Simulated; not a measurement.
## VO2F (Cc): H_i (bond centre, by O), q = −1

One charge state (−1) of a hydrogen interstitial in VO2F (Cc), run in a cell of 64 host atoms with 1 H put in.

Main program and level: unnamed code; plane-wave PAW DFT, PBEsol; relaxation and single points of a defect supercell at fixed charge in a uniform background.

## (1) Starting point

The cell holds 65 atoms: 16 V, 32 O, 16 F and 1 H. Cell: a = 10.492 Å, b = 10.492 Å, c = 10.358 Å, α = 119.4°, β = 119.4°, γ = 58.5°. It derives from VO2F (space group Cc). Nearest the centre at fractional (0.547, 0.451, 0.603): H65 at 0.00 Å, V42 at 0.84 Å, O30 at 0.93 Å, O44 at 1.86 Å, O45 at 1.95 Å, F48 at 2.36 Å, O59 at 2.37 Å, V17 at 2.73 Å. The cell carries charge −1.

The host's dielectric constants go in as inputs: principal values (4.32, 4.78, 6.43) for the electrons alone, principal values (7.47, 17.42, 45.45) with the ions, from a response run on this crystal (DFPT, PBEsol) at that run's own cell.

The cell's shortest repeat is 10.3 Å.

## (2) Geometry, PBEsol

Each atom starts 0.05 Å or so off its site in a random direction. Forces are taken at one point at (¼, ¼, ¼). The cell holds 1 electron more than the neutral one, with a uniform background that keeps it neutral on the whole.

A first try with fixed occupations did not converge (149 cycles in all, 98 s). This run has a Fermi–Dirac width of 0.01 eV.

qm1.relax_smeared/input.yaml

```yaml
crystal:
  lattice:
    - [9.1549039, -5.12504429, -0.00491974]
    - [9.1549039, 5.12504429, -0.00491974]
    - [-5.82112496, 0.0, 8.56778155]
  atoms:
    - { symbol: V, position: [0.38322631, 0.11783034, 0.39806361] }
    - { symbol: V, position: [0.11783034, 0.38322631, 0.14806361] }
    - { symbol: O, position: [0.24473451, 0.04972783, 0.30481959] }
    - { symbol: O, position: [-0.00486438, 0.51556765, 0.27941629] }
    - { symbol: O, position: [0.04972783, 0.24473451, 0.05481959] }
    - { symbol: O, position: [0.51556765, -0.00486438, 0.02941629] }
    - { symbol: F, position: [0.27176588, 0.30079637, 0.33587651] }
    - { symbol: F, position: [0.30079637, 0.27176588, 0.08587651] }
    - { symbol: V, position: [0.38322631, 0.11783034, 0.89806361] }
    - { symbol: V, position: [0.11783034, 0.38322631, 0.64806361] }
    - { symbol: O, position: [0.24473451, 0.04972783, 0.80481959] }
    - { symbol: O, position: [-0.00486438, 0.51556765, 0.77941629] }
    - { symbol: O, position: [0.04972783, 0.24473451, 0.55481959] }
    - { symbol: O, position: [0.51556765, -0.00486438, 0.52941629] }
    - { symbol: F, position: [0.27176588, 0.30079637, 0.83587651] }
    - { symbol: F, position: [0.30079637, 0.27176588, 0.58587651] }
    - { symbol: V, position: [0.38322631, 0.61783034, 0.39806361] }
    - { symbol: V, position: [0.11783034, 0.88322631, 0.14806361] }
    - { symbol: O, position: [0.24473451, 0.54972783, 0.30481959] }
    - { symbol: O, position: [-0.00486438, 1.01556765, 0.27941629] }
    - { symbol: O, position: [0.04972783, 0.74473451, 0.05481959] }
    - { symbol: O, position: [0.51556765, 0.49513562, 0.02941629] }
    - { symbol: F, position: [0.27176588, 0.80079637, 0.33587651] }
    - { symbol: F, position: [0.30079637, 0.77176588, 0.08587651] }
    - { symbol: V, position: [0.38322631, 0.61783034, 0.89806361] }
    - { symbol: V, position: [0.11783034, 0.88322631, 0.64806361] }
    - { symbol: O, position: [0.24473451, 0.54972783, 0.80481959] }
    - { symbol: O, position: [-0.00486438, 1.01556765, 0.77941629] }
    - { symbol: O, position: [0.04972783, 0.74473451, 0.55481959] }
    - { symbol: O, position: [0.51556765, 0.49513562, 0.52941629] }
    - { symbol: F, position: [0.27176588, 0.80079637, 0.83587651] }
    - { symbol: F, position: [0.30079637, 0.77176588, 0.58587651] }
    - { symbol: V, position: [0.88322631, 0.11783034, 0.39806361] }
    - { symbol: V, position: [0.61783034, 0.38322631, 0.14806361] }
    - { symbol: O, position: [0.74473451, 0.04972783, 0.30481959] }
    - { symbol: O, position: [0.49513562, 0.51556765, 0.27941629] }
    - { symbol: O, position: [0.54972783, 0.24473451, 0.05481959] }
    - { symbol: O, position: [1.01556765, -0.00486438, 0.02941629] }
    - { symbol: F, position: [0.77176588, 0.30079637, 0.33587651] }
    - { symbol: F, position: [0.80079637, 0.27176588, 0.08587651] }
    - { symbol: V, position: [0.88322631, 0.11783034, 0.89806361] }
    - { symbol: V, position: [0.61783034, 0.38322631, 0.64806361] }
    - { symbol: O, position: [0.74473451, 0.04972783, 0.80481959] }
    - { symbol: O, position: [0.49513562, 0.51556765, 0.77941629] }
    - { symbol: O, position: [0.54972783, 0.24473451, 0.55481959] }
    - { symbol: O, position: [1.01556765, -0.00486438, 0.52941629] }
    - { symbol: F, position: [0.77176588, 0.30079637, 0.83587651] }
    - { symbol: F, position: [0.80079637, 0.27176588, 0.58587651] }
    - { symbol: V, position: [0.88322631, 0.61783034, 0.39806361] }
    - { symbol: V, position: [0.61783034, 0.88322631, 0.14806361] }
    - { symbol: O, position: [0.74473451, 0.54972783, 0.30481959] }
    - { symbol: O, position: [0.49513562, 1.01556765, 0.27941629] }
    - { symbol: O, position: [0.54972783, 0.74473451, 0.05481959] }
    - { symbol: O, position: [1.01556765, 0.49513562, 0.02941629] }
    - { symbol: F, position: [0.77176588, 0.80079637, 0.33587651] }
    - { symbol: F, position: [0.80079637, 0.77176588, 0.08587651] }
    - { symbol: V, position: [0.88322631, 0.61783034, 0.89806361] }
    - { symbol: V, position: [0.61783034, 0.88322631, 0.64806361] }
    - { symbol: O, position: [0.74473451, 0.54972783, 0.80481959] }
    - { symbol: O, position: [0.49513562, 1.01556765, 0.77941629] }
    - { symbol: O, position: [0.54972783, 0.74473451, 0.55481959] }
    - { symbol: O, position: [1.01556765, 0.49513562, 0.52941629] }
    - { symbol: F, position: [0.77176588, 0.80079637, 0.83587651] }
    - { symbol: F, position: [0.80079637, 0.77176588, 0.58587651] }
    - { symbol: H, position: [0.546725, 0.450603, 0.603337] }
  host:
    repeats: [2, 2, 2]
    atoms:
      - { symbol: V, position: [0.76645262, 0.23566067, 0.79612723] }
      - { symbol: V, position: [0.23566067, 0.76645262, 0.29612723] }
      # ... 6 more atoms of the perfect host
total_charge: -1
basis:
  ecutwfc: 420
  xc_grid: 2
hamiltonian:
  xc: pbesol
kpoints:
  mp_grid: { grid: [1, 1, 1], shift: [0.25, 0.25, 0.25] }
scf:
  occupations: { method: fermi_dirac, width: 0.01 }
  max_iter: 100
output:
  forces: true
  charged_corrections:
    epsilon: [[5.36, 0.0, -1.05], [0.0, 4.78, 0.0], [-1.05, 0.0, 5.39]]
    static_epsilon: [[25.77, 0.0, -18.98], [0.0, 17.42, 0.0], [-18.98, 0.0, 27.15]]
    defect_position: [0.546725, 0.450603, 0.603337]
relax:
  f_tol: 0.02
  max_steps: 80
  random_displacement: { amplitude: 0.05, seed: 9353 }
checkpoint:
  write: "../qm1.relax_smeared.run"
  compress: false
  write_wavefunctions: true
  write_every: 100000
```

Started as:

```sh
dft run input.yaml --threads 4 --pin off --max-ram 7536MiB --backend cpu --events-out ev --progress --plain --runs-dir out
```

Numbers of over 12 decimals in the logs are rounded to 6 here.

What it wrote:

```text
[... repeated set-up lines and file paths are left out, and long positions are rounded to six places ...]
Engine: dft, x86_64-unknown-linux-gnu
Pseudopotentials: kind: paw
Pseudopotential: V, paw, valence charge 13, recommended cutoff 420 eV (normal), V.paw
Pseudopotential: O, paw, valence charge 6, recommended cutoff 420 eV (normal), O.paw
Pseudopotential: F, paw, valence charge 7, recommended cutoff 420 eV (normal), F.paw
Pseudopotential: H, paw, valence charge 1, recommended cutoff 420 eV (normal), H.paw
Functional definition: PBEsol
  exchange = pbesol_x
  correlation = pbesol_c
Crystal: 65 atoms, lattice volume = 803.695 Å³
Basis set: ecut = 420 eV, 15709 PW (Γ), exchange–correlation on 144×144×144 points (8 copies of the dense FFT grid, shifted against one another)
Bands: 322, of which v1, the nominal top of the filled ones, is band 257 counted from 1 (256 counted from 0)
Symmetry: 1 space group operations
k-points: 1
Non-local potential: V, projectors of the file, l = 0: 3, l = 1: 2, l = 2: 3, l = 3: 1
Non-local potential: O, projectors of the file, l = 0: 2, l = 1: 2, l = 2: 1
Non-local potential: F, projectors of the file, l = 0: 2, l = 1: 2, l = 2: 1
Non-local potential: H, projectors of the file, l = 0: 2, l = 1: 1
PAW form: soft (Blöchl's): semilocal exchange-correlation on the pseudo side does not see the compensation charge
PAW frozen core: V, regenerated for the run's functional, and the local potential with it (the file was generated under x = pbe(κ = 0.804, μ = 0.219515), c = pbe(β = 0.066725))
PAW frozen core: O, regenerated for the run's functional, and the local potential with it (the file was generated under x = pbe(κ = 0.804, μ = 0.219515), c = pbe(β = 0.066725))
PAW frozen core: F, regenerated for the run's functional, and the local potential with it (the file was generated under x = pbe(κ = 0.804, μ = 0.219515), c = pbe(β = 0.066725))
PAW one-centre angular grid: V, 590 points (default); XC on 64 Gauss nodes
PAW one-centre angular grid: O, 110 points (default); XC on 64 Gauss nodes
PAW one-centre angular grid: F, 110 points (default); XC on 64 Gauss nodes
PAW one-centre angular grid: H, 110 points (default); XC on 64 Gauss nodes
Initial density: superposition of atomic densities (neutral atoms scaled as one to the charged cell's electrons: chi_scale 0, normalization atom), corrected by the library's trained network
Initial wavefunctions: pseudopotential atomic-orbital guess
Functional: x = pbesol(κ = 0.804, μ = 0.123457), c = pbesol(β = 0.046)
SCF iter   1: F=—  HF=-76944.455131 eV  |F-HF|=—  |Δ(HF+E_count)|=         —  Δρ=3.95e-2  dr2=1.55e1  ethr=1.77e-3  ⟨swp⟩=6.0  Hψ=1156  notcnv=0  defer=34
preconditioner: auto → Resta (q_TF=auto, 2.532 Å⁻¹)  ε∞=7.2  [insulator: Δε(μ)=0.884 eV  Ē_g=10.319 eV  σ=0.010 eV  W_gap=1.00  n_scr=210 (ndim 8)  ℏωp=25.7 eV  f_vac=0.194  D(μ)=0.00/eV (n_scr^D=0)  ε∞_Penn≈7.2]
SCF iter   2: F=—  HF=-76945.941665 eV  |F-HF|=—  |Δ(HF+E_count)|=    1.49e0  Δρ=5.03e-2  dr2=2.97e1  ethr=1.77e-3  ⟨swp⟩=3.0  Hψ=619  notcnv=0  defer=60
SCF iter   3: F=—  HF=-76942.991136 eV  |F-HF|=—  |Δ(HF+E_count)|=    2.95e0  Δρ=1.96e-2  dr2=4.17e0  ethr=1.77e-3  ⟨swp⟩=3.0  Hψ=626  notcnv=0  defer=54
SCF iter   4: F=—  HF=-76942.693608 eV  |F-HF|=—  |Δ(HF+E_count)|=   2.98e-1  Δρ=9.06e-3  dr2=9.84e-1  ethr=8.12e-4  ⟨swp⟩=4.0  Hψ=529  notcnv=0  defer=54
SCF iter   5: F=—  HF=-76942.685530 eV  |F-HF|=—  |Δ(HF+E_count)|=   8.08e-3  Δρ=2.17e-2  dr2=7.07e0  ethr=1.91e-4  ⟨swp⟩=2.0  Hψ=375  notcnv=0  defer=60  recentre
SCF iter   6: F=—  HF=-76942.677677 eV  |F-HF|=—  |Δ(HF+E_count)|=   7.85e-3  Δρ=1.09e-2  dr2=1.69e0  ethr=1.91e-4  ⟨swp⟩=5.0  Hψ=512  notcnv=0  defer=60
SCF iter   7: F=—  HF=-76942.600058 eV  |F-HF|=—  |Δ(HF+E_count)|=   7.76e-2  Δρ=5.12e-3  dr2=4.73e-1  ethr=1.91e-4  ⟨swp⟩=2.0  Hψ=374  notcnv=0  defer=60
SCF iter   8: F=—  HF=-76942.602033 eV  |F-HF|=—  |Δ(HF+E_count)|=   1.98e-3  Δρ=1.22e-2  dr2=2.27e0  ethr=9.20e-5  ⟨swp⟩=4.0  Hψ=270  notcnv=0  defer=60  recentre
SCF iter   9: F=—  HF=-76942.593363 eV  |F-HF|=—  |Δ(HF+E_count)|=   8.67e-3  Δρ=4.77e-3  dr2=3.91e-1  ethr=9.20e-5  ⟨swp⟩=4.0  Hψ=415  notcnv=0  defer=60
SCF iter  10: F=—  HF=-76942.591397 eV  |F-HF|=—  |Δ(HF+E_count)|=   1.97e-3  Δρ=4.92e-3  dr2=4.01e-1  ethr=7.61e-5  ⟨swp⟩=2.0  Hψ=377  notcnv=0  defer=55
SCF iter  11: F=—  HF=-76942.583533 eV  |F-HF|=—  |Δ(HF+E_count)|=   7.86e-3  Δρ=2.92e-3  dr2=1.49e-1  ethr=7.61e-5  ⟨swp⟩=2.0  Hψ=268  notcnv=0  defer=55
SCF iter  12: F=—  HF=-76942.580884 eV  |F-HF|=—  |Δ(HF+E_count)|=   2.65e-3  Δρ=7.39e-4  dr2=1.05e-2  ethr=2.90e-5  ⟨swp⟩=2.0  Hψ=272  notcnv=0  defer=55
SCF iter  13: F=—  HF=-76942.581393 eV  |F-HF|=—  |Δ(HF+E_count)|=   5.09e-4  Δρ=1.57e-3  dr2=3.97e-2  ethr=2.04e-6  ⟨swp⟩=4.0  Hψ=281  notcnv=0  defer=55
SCF iter  14: F=—  HF=-76942.580929 eV  |F-HF|=—  |Δ(HF+E_count)|=   4.64e-4  Δρ=3.09e-4  dr2=1.42e-3  ethr=2.04e-6  ⟨swp⟩=2.0  Hψ=276  notcnv=0  defer=55
SCF iter  15: F=—  HF=-76942.580834 eV  |F-HF|=—  |Δ(HF+E_count)|=   9.44e-5  Δρ=2.98e-4  dr2=1.43e-3  ethr=2.76e-7  ⟨swp⟩=1.0  Hψ=322  notcnv=0  defer=55
SCF iter  16: F=—  HF=-76942.580837 eV  |F-HF|=—  |Δ(HF+E_count)|=   3.08e-6  Δρ=2.75e-4  dr2=1.28e-3  ethr=2.76e-7  ⟨swp⟩=2.0  Hψ=268  notcnv=0  defer=55
SCF iter  17: F=—  HF=-76942.580830 eV  |F-HF|=—  |Δ(HF+E_count)|=   7.37e-6  Δρ=8.54e-5  dr2=1.23e-4  ethr=2.49e-7  ⟨swp⟩=1.0  Hψ=267  notcnv=0  defer=55
SCF iter  18: F=—  HF=-76942.580836 eV  |F-HF|=—  |Δ(HF+E_count)|=   6.21e-6  Δρ=6.70e-5  dr2=6.91e-5  ethr=2.39e-8  ⟨swp⟩=1.0  Hψ=267  notcnv=0  defer=55
SCF iter  19: F=-76942.580834 eV  HF=-76942.580837 eV  |F-HF|=3.79e-6  |Δ(HF+E_count)|=   1.26e-6  Δρ=2.11e-5  dr2=5.90e-6  ethr=1.95e-9  ⟨swp⟩=2.0  Hψ=831  notcnv=0
SCF 1 converged in 19 iterations: F = -76942.580834 eV  dr2 = 5.90e-6
  greatest PAW one-centre occupation: 1.009 electrons in one spin orbital (limit 2), on the V atom at site 41 (counted from 0), in its partial waves of l = 1
relax step   1: F+E_penalty+E_count = -76942.58083351 eV  Δ(F+E_penalty+E_count) = +0.000e0 eV  max|allowed force component| = 5.923e1 eV/Å  Δτ_max = 0.0000 Å  (19 SCF iters, dr2 threshold 1.00e-5 eV, accepted)
[... the SCF cycles and remarks between the steps are left out from here to the last step ...]
relax step   2: F+E_penalty+E_count = -76953.56898950 eV  Δ(F+E_penalty+E_count) = -1.099e1 eV  max|allowed force component| = 1.805e1 eV/Å  Δτ_max = 0.1699 Å  (18 SCF iters, dr2 threshold 1.00e-4 eV, accepted)
[...]
relax step  15: F+E_penalty+E_count = -76961.45302828 eV  Δ(F+E_penalty+E_count) = -1.225e-2 eV  max|allowed force component| = 1.424e-1 eV/Å  Δτ_max = 0.0300 Å  (22 SCF iters, accepted)
relax step  16: F+E_penalty+E_count = -76961.45710705 eV  Δ(F+E_penalty+E_count) = -4.079e-3 eV  max|allowed force component| = 9.058e-2 eV/Å  Δτ_max = 0.0277 Å  (17 SCF iters, dr2 threshold 2.79e-6 eV, accepted)
relax step  17: F+E_penalty+E_count = -76961.45910886 eV  Δ(F+E_penalty+E_count) = -2.002e-3 eV  max|allowed force component| = 3.929e-2 eV/Å  Δτ_max = 0.0111 Å  (16 SCF iters, dr2 threshold 2.27e-6 eV, accepted)
SCF iter   1: F=—  HF=-76961.459956 eV  |F-HF|=—  |Δ(HF+E_count)|=         —  Δρ=4.31e-4  dr2=1.79e-3  ethr=3.12e-6  ⟨swp⟩=4.0  Hψ=706  notcnv=0  defer=55
SCF iter   2: F=—  HF=-76961.460270 eV  |F-HF|=—  |Δ(HF+E_count)|=   3.14e-4  Δρ=6.16e-4  dr2=3.89e-3  ethr=3.48e-7  ⟨swp⟩=2.0  Hψ=542  notcnv=0  defer=55
SCF iter   3: F=—  HF=-76961.459784 eV  |F-HF|=—  |Δ(HF+E_count)|=   4.85e-4  Δρ=1.39e-4  dr2=2.20e-4  ethr=3.48e-7  ⟨swp⟩=2.0  Hψ=422  notcnv=0  defer=55
SCF iter   4: F=—  HF=-76961.459718 eV  |F-HF|=—  |Δ(HF+E_count)|=   6.61e-5  Δρ=1.21e-4  dr2=1.91e-4  ethr=4.28e-8  ⟨swp⟩=2.0  Hψ=392  notcnv=0  defer=55
SCF iter   5: F=—  HF=-76961.459743 eV  |F-HF|=—  |Δ(HF+E_count)|=   2.48e-5  Δρ=1.14e-4  dr2=1.66e-4  ethr=3.71e-8  ⟨swp⟩=2.0  Hψ=394  notcnv=0  defer=55
SCF iter   6: F=—  HF=-76961.459737 eV  |F-HF|=—  |Δ(HF+E_count)|=   6.02e-6  Δρ=8.97e-5  dr2=9.97e-5  ethr=3.23e-8  ⟨swp⟩=2.0  Hψ=313  notcnv=0  defer=55
SCF iter   7: F=—  HF=-76961.459539 eV  |F-HF|=—  |Δ(HF+E_count)|=   1.98e-4  Δρ=6.21e-5  dr2=3.98e-5  ethr=1.94e-8  ⟨swp⟩=2.0  Hψ=315  notcnv=0  defer=55
SCF iter   8: F=—  HF=-76961.459537 eV  |F-HF|=—  |Δ(HF+E_count)|=   2.00e-6  Δρ=4.44e-5  dr2=2.09e-5  ethr=7.75e-9  ⟨swp⟩=2.0  Hψ=397  notcnv=0  defer=55
SCF iter   9: F=—  HF=-76961.459536 eV  |F-HF|=—  |Δ(HF+E_count)|=   6.19e-7  Δρ=3.14e-5  dr2=1.03e-5  ethr=4.07e-9  ⟨swp⟩=2.0  Hψ=340  notcnv=0  defer=55
SCF iter  10: F=—  HF=-76961.459536 eV  |F-HF|=—  |Δ(HF+E_count)|=   2.09e-7  Δρ=2.51e-5  dr2=7.17e-6  ethr=2.00e-9  ⟨swp⟩=2.0  Hψ=315  notcnv=0  defer=55
SCF iter  11: F=—  HF=-76961.459536 eV  |F-HF|=—  |Δ(HF+E_count)|=   3.40e-7  Δρ=1.93e-5  dr2=4.27e-6  ethr=1.40e-9  ⟨swp⟩=2.0  Hψ=315  notcnv=0  defer=55
SCF iter  12: F=—  HF=-76961.459536 eV  |F-HF|=—  |Δ(HF+E_count)|=   2.00e-7  Δρ=1.39e-5  dr2=2.41e-6  ethr=8.31e-10  ⟨swp⟩=2.0  Hψ=394  notcnv=0  defer=55
SCF iter  13: F=—  HF=-76961.459536 eV  |F-HF|=—  |Δ(HF+E_count)|=   2.77e-8  Δρ=1.07e-5  dr2=1.35e-6  ethr=4.68e-10  ⟨swp⟩=2.0  Hψ=396  notcnv=0  defer=55
SCF iter  14: F=—  HF=-76961.459536 eV  |F-HF|=—  |Δ(HF+E_count)|=   7.07e-9  Δρ=7.77e-6  dr2=7.05e-7  ethr=2.63e-10  ⟨swp⟩=2.0  Hψ=400  notcnv=0  defer=55
SCF iter  15: F=—  HF=-76961.459536 eV  |F-HF|=—  |Δ(HF+E_count)|=   3.79e-8  Δρ=5.58e-6  dr2=3.68e-7  ethr=1.37e-10  ⟨swp⟩=2.0  Hψ=377  notcnv=0  defer=55
SCF iter  16: F=—  HF=-76961.459536 eV  |F-HF|=—  |Δ(HF+E_count)|=   9.69e-9  Δρ=3.86e-6  dr2=1.69e-7  ethr=7.16e-11  ⟨swp⟩=2.0  Hψ=313  notcnv=0  defer=55
SCF iter  17: F=—  HF=-76961.459536 eV  |F-HF|=—  |Δ(HF+E_count)|=  2.76e-10  Δρ=3.06e-6  dr2=1.10e-7  ethr=1.95e-11  ⟨swp⟩=4.0  Hψ=741  notcnv=0
SCF iter  18: F=-76961.459536 eV  HF=-76961.459536 eV  |F-HF|=5.89e-8  |Δ(HF+E_count)|=   2.46e-9  Δρ=2.39e-6  dr2=6.59e-8  ethr=1.95e-11  ⟨swp⟩=3.0  Hψ=736  notcnv=0
SCF 18 converged in 18 iterations: F = -76961.459536 eV  dr2 = 6.59e-8
relax step  18: F+E_penalty+E_count = -76961.45953558 eV  Δ(F+E_penalty+E_count) = -4.267e-4 eV  max|allowed force component| = 1.595e-2 eV/Å  Δτ_max = 0.0035 Å  (18 SCF iters, accepted)
NSCF: frozen V_eff on 1 k-points
the band table was solved once a step of the walk had ended and its energy, with any forces and stress, was formed, with the checks that follow a solve (1141 applications of the Hamiltonian). They found nothing against the state; [...]
SCF converged after 18 iterations
Free energy (F): -76961.459536 eV
Harris-Foulkes:  -76961.459536 eV  (|F-HF|=5.89e-8)
Internal energy: -76961.439385 eV  (E = F + TS)
E sigma→0 (E₀):  -76961.449460 eV
Entropy (-TS):   -0.020151 eV (-0.310 meV/atom)
Fermi energy:    5.384045 eV
--- Per-component energies (eV) ---
  E_band       = -6324.891382
  E_kinetic    = 14242.421491
  E_local      = -50368.105051  (includes V_loc(G=0)·N_el)
  E_nonlocal   = 1933.427323
  E_hartree    = 20176.987729
  E_xc         = -5645.453473
  E_vxc        = -7229.434239  (∫ρ·V_xc dr)
  E_paw        = -25295.653988  (= ΣΔE_a)
  E_vpaw       = -5257.288384  (= ΣTr[D̂ρ^β])
  E_aug_tail   = 0.113579  (compensation charges beyond the density's cutoff)
  E_ewald      = -32009.380155
  E_core_change = 4.203161  (= ΣΔE_core)
  E_smearing   = -0.020151  (= −TS)
  E_closure    = 0.000000  (closes the sum)
  E_deformation_potential = -13.161548  (in the stress; not in F)
  Σ components = -76961.459536   (vs F -76961.459536, Δ=0.00e0)
--- Forces (eV/Å), atoms counted from 1 ---
  atom   1  V      0.01017244    -0.00358171    -0.00023446
  atom   2  V      0.00094286    -0.00013806    -0.00393235
  [... 14 atoms left out ...]
  atom  17  V      0.00271442     0.00303006    -0.01015744
  [... 12 atoms left out ...]
  atom  30  O      0.00017958    -0.00281803     0.00332235
  [... 1 atom left out ...]
  atom  32  F     -0.00105471    -0.00255699    -0.00207283
  [... 9 atoms left out ...]
  atom  42  V     -0.00492374    -0.00280999    -0.00073625
  [... 1 atom left out ...]
  atom  44  O     -0.00175340     0.00496274     0.00292184
  atom  45  O      0.00256533     0.00162095     0.00085462
  [... 1 atom left out ...]
  atom  47  F     -0.00022756     0.00049305     0.00014642
  atom  48  F      0.00318034    -0.00226105    -0.00392175
  [... 10 atoms left out ...]
  atom  59  O      0.00632830    -0.00427640     0.00334592
  [... 5 atoms left out ...]
  atom  65  H      0.00083206     0.00477444     0.00142265
  max |Σ_I F_I| component: 1.36e-4 eV/Å
--- Charged-cell corrections in eV (Makov–Payne, q = -1.000 e, ε = [[25.770, 0.000, -18.980], [0.000, 17.420, 0.000], [-18.980, 0.000, 27.150]]) ---
  F (periodic)     = -76961.459536  (uncorrected; the corrections below are reported, never added to it)
  E_corr1          = +0.114289  (monopole, q²α_M/2ε̄L, of the cell on which ε is isotropic)
  F Makov-Payne    = -76961.345246  (F + E_corr1; no measured alignment; for a localised charge, not one spread in a band: unchecked)
  no potential alignment in this run, which stands beside a crystal: run the host's input off dft write-host-input, and read the two finished runs by dft place-levels (neither reads a slab, a wire or a sheet, whose cell leaves a vacuum)
--- Band table (eV) ---
  k-point 0: bands = ["-60.2958", "-60.2922", "-60.2901", "-60.2809", [... 314 left out ...] "9.1935", "9.5409", "9.7228", "9.7805"]
--- Relaxed structure (18 steps of the walk, 17 accepted, 0 SCFs on fresh bases) ---
  F+E_penalty+E_count = -76961.45953558 eV   max|allowed force component| = 1.595e-2 eV/Å
  atoms:
    - { symbol: V, position: [0.385810, 0.113409, 0.397329] }
    - { symbol: V, position: [0.118490, 0.381353, 0.147902] }
    [... 14 atoms left out ...]
    - { symbol: V, position: [0.384751, 0.615825, 0.399877] }
    [... 12 atoms left out ...]
    - { symbol: O, position: [0.480255, 0.545728, 0.577269] }
    [... 1 atom left out ...]
    - { symbol: F, position: [0.262641, 0.802245, 0.541984] }
    [... 9 atoms left out ...]
    - { symbol: V, position: [0.624673, 0.376741, 0.668593] }
    [... 1 atom left out ...]
    - { symbol: O, position: [0.531255, 0.481748, 0.808064] }
    - { symbol: O, position: [0.544885, 0.247802, 0.550714] }
    [... 1 atom left out ...]
    - { symbol: F, position: [0.807575, 0.259009, 0.795271] }
    - { symbol: F, position: [0.758224, 0.304680, 0.545246] }
    [... 10 atoms left out ...]
    - { symbol: O, position: [0.752541, 0.542528, 0.807729] }
    [... 5 atoms left out ...]
    - { symbol: H, position: [0.423300, 0.630324, 0.653448] }
```

Run time: 4.1 min. Hardware: 4 threads of Intel Xeon Platinum 8223CL at 3.00GHz (Skylake/Cascade Lake), shared host; peak memory 1.8 GiB; 15 min of CPU time.

(Part 1 of 3 ends here.)

[Logs are printed without paths, hosts, clocks, repeated set-up lines and the standing remarks that a program may print on its own settings, such as how far it seeks lower states.]

[Hosts, paths, dates, database ids (printed as entryN), source tags and the programs' standing remarks are cut or masked in the printed files.]

[A defect's name tells the site on which it was built; relaxed atoms can leave that site.]

[For some hosts the program warned that the k-mesh of the response run may be too coarse for force constants and the static dielectric constant; such warnings are not shown here.]
